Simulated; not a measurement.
# Polarisability and absorbance of two-dimensional CoO (model structure)

Wanted: the polarisability per area and the absorbance of a CoO (model structure) sheet. The structure is a model built here, which may or may not match a known phase.

Calculated with an electronic-structure code; DFT, PBE+U, plane-wave PAW, default files, scalar-relativistic, independent-particle optical response without local fields.

Report form: the programs' logs are mostly left out.

**1. The structure**

The cell holds 4 atoms: 2 Co and 2 O. Cell: a = 3.073 Å, b = 3.073 Å, c = 27.795 Å, α = 90.0°, β = 90.0°, γ = 90.0°. All S replaced by O in a single layer of CoS. Vacuum lies along c. The height across the vacuum is the one that the program set for its solve, not the one typed.

**2. Relaxation**

The structure was built or cut out here, so it is relaxed before any spectrum is computed.

This step: DFT, PBE+U, plane-wave PAW, default files, scalar-relativistic, relaxation.

The input, input.yaml:

```yaml
crystal:
  lattice:
    - [3.07281044, 0.0, 0.0]
    - [0.0, 3.07281044, 0.0]
    - [0.0, 0.0, 18.35510495]
  atoms:
    - { symbol: Co, position: [0.5, 0.0, 0.5], spin: 2.0 }
    - { symbol: Co, position: [0.0, 0.5, 0.5], spin: 2.0 }
    - { symbol: O, position: [0.0, 0.0, 0.55440588] }
    - { symbol: O, position: [0.5, 0.5, 0.44559412] }
  periodic: [true, true, false]
magnetization:
  spin_polarized: true
kpoints:
  mp_grid: { grid: [9, 9, 1] }
scf:
  occupations: { method: fermi_dirac, width: 0.05 }
hamiltonian:
  xc: pbe
  pseudopotentials: { kind: paw }
  hubbard: [{ species: Co, l: d, u_eff: 3.3 }]
output:
  forces: true
  stress: true
relax:
  f_tol: 0.02
  max_steps: 50
  cell: {}
```

Run with:

```sh
$ dft run input.yaml --threads 4 --pin off --max-ram 8192MiB --backend cpu --events-out ev --progress --plain --runs-dir out
```

Elapsed: 2.2 min, on 4 threads of Intel Xeon Platinum 8488C (Sapphire Rapids), shared host; peak memory 1.9 GiB.

With the open boundary the program solves in a cell lengthened to 27.8 Å along the normal; volumes below are of that cell.

Relaxation path:

| step | energy less that of the first step (eV) | largest force component (eV/Å) | volume (Å³) |
| --- | --- | --- | --- |
| 1 | 0.0000 | 5.2307 | 262.44 |
| 2 | -1.8094 | 2.4713 | 286.40 |
| 3 | -2.9711 | 0.3556 | 313.77 |
| 4 | -3.5050 | 0.2094 | 343.12 |
| 5 | -3.5466 | 0.3028 | 357.18 |
| 6 | -3.5542 | 0.1826 | 357.17 |
| 7 | -3.5605 | 0.0017 | 355.39 |
| 8 | -3.5604 | 0.0001 | 355.58 |
| 9* | -4.1704 | 0.0057 | 355.58 |
| 10 | -4.5243 | 0.0431 | 379.54 |
| 11 | -4.7300 | 0.1146 | 410.93 |
| 12 | -4.7336 | 0.0569 | 421.53 |
| 13 | -4.7366 | 0.0222 | 419.84 |
| 14 | -4.7365 | 0.0002 | 420.00 |
| 15* | -4.8451 | 0.0069 | 420.00 |
| 16 | -4.8552 | 0.0066 | 427.79 |
| 17 | -4.8551 | 0.0017 | 431.42 |
| 18* | -4.8609 | 0.0014 | 431.42 |
| 19 | -4.8607 | 0.0004 | 432.03 |
| 20* | -4.8609 | 0.0004 | 432.03 |
| 20* | -4.8609 | 0.0004 | 432.03 |

Relaxation steps marked * repeat the geometry before them on a plane-wave basis chosen anew for their cell, so energy and pressure can jump there.

```csv
cell as run,before,after,change
a (Å),3.073,3.943,+28.3 %
b (Å),3.073,3.943,+28.3 %
```

The atoms that moved most (Å, along periodic axes as changes of fractional coordinates times the final cell, across vacuum about the mean position):

| atom | dx | dy | dz | length |
| --- | --- | --- | --- | --- |
| O4 | 0.000 | 0.000 | 0.569 | 0.569 |
| O3 | 0.000 | 0.000 | -0.569 | 0.569 |

The relaxed structure:

```cif
data_structure
_symmetry_space_group_name_H-M 'P 1'
_symmetry_Int_Tables_number 1
_cell_length_a 3.9426
_cell_length_b 3.9426
_cell_length_c 27.7945
_cell_angle_alpha 90.000
_cell_angle_beta 90.000
_cell_angle_gamma 90.000
_cell_volume 432.03
loop_
_atom_site_label
_atom_site_type_symbol
_atom_site_fract_x
_atom_site_fract_y
_atom_site_fract_z
_atom_site_occupancy
Co1 Co 0.50000 0.00000 0.33019 1
Co2 Co 0.00000 0.50000 0.33019 1
O3 O 0.00000 0.00000 0.34566 1
O4 O 0.50000 0.50000 0.31472 1
```

The relaxation ends with a largest force component of 4.4e-4 eV/Å.

**3. Ground state and bands**

First the ground state: is it a metal or has it a gap?

This step: DFT, PBE+U, plane-wave PAW, default files, scalar-relativistic, ground state.

The cell differs from the one that the last finished run ended in (c 27.795 → 15.860 Å).

The input, input.yaml:

```yaml
crystal:
  lattice:
    - [3.942552813, 0.0, 0.0]
    - [0.0, 3.942552813, 0.0]
    - [0.0, 0.0, 15.86]
  atoms:
    - { symbol: Co, position: [0.5, 0.0, 0.5], spin: 2.0 }
    - { symbol: Co, position: [0.0, 0.5, 0.5], spin: 2.0 }
    - { symbol: O, position: [0.0, 0.0, 0.527109317] }
    - { symbol: O, position: [0.5, 0.5, 0.472890683] }
magnetization:
  spin_polarized: true
kpoints:
  mp_grid: { grid: [7, 7, 1] }
  band_path:
    path: [[0.5, 0.5, 0.0], [0.0, 0.0, 0.0], [0.0, 0.5, 0.0], [0.5, 0.5, 0.0]]
    npoints: 20
scf:
  occupations: { method: fermi_dirac, width: 0.05 }
  n_extra_bands: 10
hamiltonian:
  xc: pbe
  pseudopotentials: { kind: paw }
  hubbard: [{ species: Co, l: d, u_eff: 3.3 }]
output:
  forces: true
  stress: true
  populations: true
  write_bands: true
```

Elapsed: 22 s, on 4 threads; peak memory 1.1 GiB; 84 s of CPU time.

Numbers from this step:

- free energy: -11381.9141 eV
- Fermi energy: -1.299 eV
- gap by band count: 1.619 eV
- magnetization: 6.000 μB
- absolute magnetization: 6.037 μB
- site moments: 2.520, 2.520, 0.2240, 0.2240 μB
- electrons: 46
- symmetry operations: 16
- gap on the path: 1.603 eV

There is a gap, 1.60 eV on the path, so no carriers' term is needed.

Both spins together. The electronic bands at the labelled points (eV, zero at the Fermi level; v1 is the highest filled band, c1 the lowest empty one):

```
  point     v4     v3     v2     v1    c1    c2    c3    c4
      M  -1.69  -1.69  -0.81  -0.81  1.37  1.37  1.38  1.38
halfway  -2.15  -1.74  -1.43  -1.31  0.86  1.20  1.25  1.36
      Γ  -2.64  -2.59  -1.91  -1.77  1.06  1.21  1.26  1.26
halfway  -2.40  -2.05  -2.04  -1.80  0.95  1.28  1.34  1.37
      X  -2.00  -2.00  -1.97  -1.97  1.29  1.29  1.40  1.40
halfway  -1.87  -1.87  -1.06  -1.06  1.15  1.15  1.39  1.39
      M  -1.69  -1.69  -0.81  -0.81  1.37  1.37  1.38  1.38
```

**4. Spectrum**

The spectrum is a sum over vertical transitions between filled and empty bands at the fixed density, so many empty bands are needed.

This step: DFT, PBE+U, plane-wave PAW, default files, scalar-relativistic, independent-particle optical response without local fields.

input.yaml, the sections that differ from step 3:

```yaml
kpoints:
  mp_grid: { grid: [7, 7, 1] }
scf:
  occupations: { method: gaussian, width: 0.02 }
output:
  optics:
    e_range: [0, 20]
    de: 0.05
    sigma: 0.1
    nscf_kmesh: { grid: [12, 12, 1] }
    bands: { spectra_wanted_up_to: 20 }
# crystal, magnetization, hamiltonian: as in step 3
```

The job ended after 59 s (4 threads; peak memory 1.9 GiB).

Numbers from this step:

| Quantity | Value |
| --- | --- |
| static polarisability along x | 1.247 Å |
| onset (0.5 % absorbance, or the direct gap if higher) | 2.604 eV |
| strongest absorbance peak | 7.596 eV |
| peak absorbance | 8.390 % |
| least direct gap on the mesh | 2.596 eV |
| bands summed | 102 |
| spectra valid up to | 28.23 eV |
| program's estimate of the k-sum error in Im epsilon | 0.09 % |
| electrons in the f-sum | 16.77 |

The absorbance of the free sheet, E ∥ x or y has structure finer than the step of the table below, so its rows give means over 0.5 eV, whole bins alone (the curve runs from 0 to 20 eV). Peaks (eV: height): 3.05: 4.94, 4.55: 5.02, 5.35: 4.84, 6.45: 4.67, 7.60: 8.39, 10.90: 4.21, 12.00: 6.95.

Absorbance of the free sheet, E ∥ x or y against photon energy; means over each step:

photon energy (eV), absorbance of the free sheet, E ∥ x or y (%) and a bar:
```
      2.0       0.00 
      2.5       0.42 ##
      3.0       3.28 ################
      3.5       1.28 ######
      4.0       3.14 ###############
      4.5       4.25 ####################
      5.0       4.39 #####################
      5.5       4.40 #####################
      6.0       3.39 ################
      6.5       3.90 ###################
      7.0       3.36 ################
      7.5       6.23 ##############################
      8.0       5.35 ##########################
      8.5       3.79 ##################
      9.0       3.43 #################
      9.5       3.20 ###############
     10.0       3.11 ###############
     10.5       3.47 #################
     11.0       3.89 ###################
     11.5       3.20 ###############
     12.0       5.40 ##########################
     12.5       4.32 #####################
     13.0       4.12 ####################
     13.5       4.12 ####################
     14.0       3.45 #################
     14.5       3.22 ###############
     15.0       3.77 ##################
     15.5       3.62 #################
     16.0       3.68 ##################
     16.5       3.86 ###################
     17.0       3.93 ###################
     17.5       3.76 ##################
     18.0       3.87 ###################
     18.5       3.34 ################
     19.0       3.13 ###############
     19.5       3.09 ###############
```

The Im polarisability per area, E ∥ x or y has structure finer than the step of the table below, so its rows give means over 1 eV, whole bins alone (the curve runs from 0 to 20 eV). Peaks (eV: height): 3.0: 2.68, 4.5: 1.83, 6.5: 1.19, 7.6: 1.90, 11.9: 0.981.

Table of Im polarisability per area, E ∥ x or y by photon energy; means over each step:

| photon energy (eV) | Im polarisability per area, E ∥ x or y (Å) |
| --- | --- |
| 1 | 0 |
| 2 | 4.6e-4 |
| 3 | 1.17 |
| 4 | 1.13 |
| 5 | 1.50 |
| 6 | 1.02 |
| 7 | 0.907 |
| 8 | 1.17 |
| 9 | 0.616 |
| 10 | 0.515 |
| 11 | 0.546 |
| 12 | 0.634 |
| 13 | 0.519 |
| 14 | 0.414 |
| 15 | 0.395 |
| 16 | 0.377 |
| 17 | 0.369 |
| 18 | 0.340 |
| 19 | 0.274 |

Re polarisability per area, E ∥ x or y against photon energy:

| photon energy (eV) | Re polarisability per area, E ∥ x or y (Å) |
| --- | --- |
| 0.0 | 1.25 |
| 0.5 | 1.26 |
| 1.0 | 1.31 |
| 1.5 | 1.40 |
| 2.0 | 1.58 |
| 2.5 | 2.19 |
| 3.0 | 2.32 |
| 3.5 | 1.01 |
| 4.0 | 1.41 |
| 4.5 | 1.22 |
| 5.0 | 0.363 |
| 5.5 | 0.151 |
| 6.0 | 0.0741 |
| 6.5 | 0.182 |
| 7.0 | 0.404 |
| 7.5 | 0.719 |
| 8.0 | -0.0982 |
| 8.5 | -0.257 |
| 9.0 | -0.141 |
| 9.5 | -0.0718 |
| 10.0 | -0.0353 |
| 10.5 | 0.0798 |
| 11.0 | -0.0424 |
| 11.5 | 0.0464 |
| 12.0 | -0.0616 |
| 12.5 | -0.148 |
| 13.0 | -0.121 |
| 13.5 | -0.137 |
| 14.0 | -0.180 |
| 14.5 | -0.0856 |
| 15.0 | -0.104 |
| 15.5 | -0.117 |
| 16.0 | -0.0830 |
| 16.5 | -0.117 |
| 17.0 | -0.124 |
| 17.5 | -0.128 |
| 18.0 | -0.172 |
| 18.5 | -0.174 |
| 19.0 | -0.168 |
| 19.5 | -0.183 |
| 20.0 | -0.176 |

**5. Outcome**

```yaml
gap_on_the_path: 1.60 eV
static_polarisability_along_x: 1.25 Å
onset_0p5_absorbance_or_the_direct_gap_if_higher: 2.60 eV
strongest_absorbance_peak: 7.60 eV
peak_absorbance: 8.39 %
```

At this level (PBE+U, independent particles) the CoO sheet has a static in-plane polarisability of 1.25 Å and absorbs 0.0 % of green light at normal incidence. In the base run the highest peak of the absorbance is 8.4 % of normally incident light, at 7.60 eV (E ∥ x, up to 20 eV). Excitons and phonon-assisted transitions are missing, and so are local fields. In the base run ε includes the program's bounded estimate of what the bands above those summed add. The magnetic state comes from one start and need not be the lowest. In the base run the cell is 15.9 Å high, and the in-plane polarisability is (ε − 1) times that height over 4π; a run in another cell uses its own height.

[Logs are printed without paths, hosts, clocks, repeated set-up lines and the standing remarks that a program may print on its own settings, such as how far it seeks lower states.]

[Hosts, paths, dates, database ids (printed as entryN), source tags and the programs' standing remarks are cut or masked in the printed files.]
